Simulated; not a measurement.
**A faulty run on fluorite-type ScH2, an end member of the NbH2–ScH2 series (96 atoms)**

Program: an electronic-structure code. The cell: 32 Sc and 64 H.

Input file input.yaml:

```yaml
crystal:
  lattice:
    - [9.5664, 0.0, 0.0]
    - [0.0, 9.5664, 0.0]
    - [0.0, 0.0, 9.5664]
  atoms:
    - { symbol: Sc, position: [0.00236, 0.00254, 0.99607] }
    - { symbol: H, position: [0.12304, 0.12458, 0.12674] }
    - { symbol: H, position: [0.37763, 0.3758, 0.37775] }
    - { symbol: Sc, position: [0.00213, 0.24983, 0.24716] }
    - { symbol: H, position: [0.1237, 0.37988, 0.37332] }
    - { symbol: H, position: [0.37479, 0.12554, 0.12506] }
    - { symbol: Sc, position: [0.24735, 0.9964, 0.2498] }
    - { symbol: H, position: [0.3771, 0.12725, 0.37533] }
    - { symbol: H, position: [0.12337, 0.37413, 0.12349] }
    - { symbol: Sc, position: [0.2507, 0.24868, 0.00135] }
    - { symbol: H, position: [0.37534, 0.37122, 0.12556] }
    - { symbol: H, position: [0.12458, 0.12729, 0.37832] }
    - { symbol: Sc, position: [0.99821, 0.00106, 0.50098] }
    - { symbol: H, position: [0.12414, 0.12612, 0.62181] }
    - { symbol: H, position: [0.37795, 0.37693, 0.87355] }
    - { symbol: Sc, position: [0.00201, 0.24923, 0.74737] }
    - { symbol: H, position: [0.12566, 0.37371, 0.87519] }
    - { symbol: H, position: [0.37279, 0.12736, 0.62638] }
    [... 72 atom lines left out ...]
    - { symbol: Sc, position: [0.74722, 0.50368, 0.75308] }
    - { symbol: H, position: [0.87429, 0.62535, 0.87673] }
    - { symbol: H, position: [0.62404, 0.87584, 0.62166] }
    - { symbol: Sc, position: [0.75021, 0.74968, 0.50196] }
    - { symbol: H, position: [0.87522, 0.87569, 0.6256] }
    - { symbol: H, position: [0.6245, 0.62587, 0.87246] }
kpoints:
  mp_grid: { grid: [2, 2, 2] }
hamiltonian:
  xc: pbe
scf:
  occupations: { method: fermi_dirac, width: 0.05 }
  eigensolver: { kind: { support_functions: { accuracy: medium, radius: 2.83 } } }
  max_iter: 150
output:
  forces: true
  eigenvalues: true
```

Command:

```
> dft run input.yaml --threads 8 --pin off --max-ram 15872MiB --backend cpu --events-out ev --progress --plain --runs-dir out
```

The log of the run:

```text
Warning: scf.eigensolver.kind.support_functions: disabling space-group detection — the functions' gradient is summed over unrotated k-points, so no spatial operation reduces the k-mesh or symmetrises the density; time reversal is kept, so that k and −k are solved as one point where they differ and the mesh holds both, and exact exchange and, on two spinor components, a DFT+U term hold to it where the run has them: [...]
settings of this run that can trade accuracy for cost: scf.eigensolver.kind.support_functions [...]
Engine: dft, aarch64-unknown-linux-gnu
Pseudopotentials: kind: paw
Pseudopotential: Sc, paw, valence charge 11, recommended cutoff 420 eV (normal), Sc.paw
Pseudopotential: H, paw, valence charge 1, recommended cutoff 420 eV (normal), H.paw
[... 5 lines on functional and potentials left out ...]
Error: SCF: the radius of support functions is under 3.17 Å, the least for these sites at the functions' level (scf.eigensolver.kind.support_functions.accuracy). Use scf.eigensolver.kind: auto, or type scf.eigensolver.kind.support_functions.radius at least as long, [...]
```

Wall time 0.78 s (8 threads of Arm Neoverse V2, shared host); peak memory 0.23 GiB.

Q: Name the fault and the fix.

A radius under the least that the level allows: support_functions.radius = 2.83.

The fix is to use a longer radius.

The run ended with an error.

[Logs are printed without paths, hosts, clocks, repeated set-up lines and the standing remarks that a program may print on its own settings, such as how far it seeks lower states.]

[Hosts, paths, dates, database ids (printed as entryN), source tags and the programs' standing remarks are cut or masked in the printed files.]
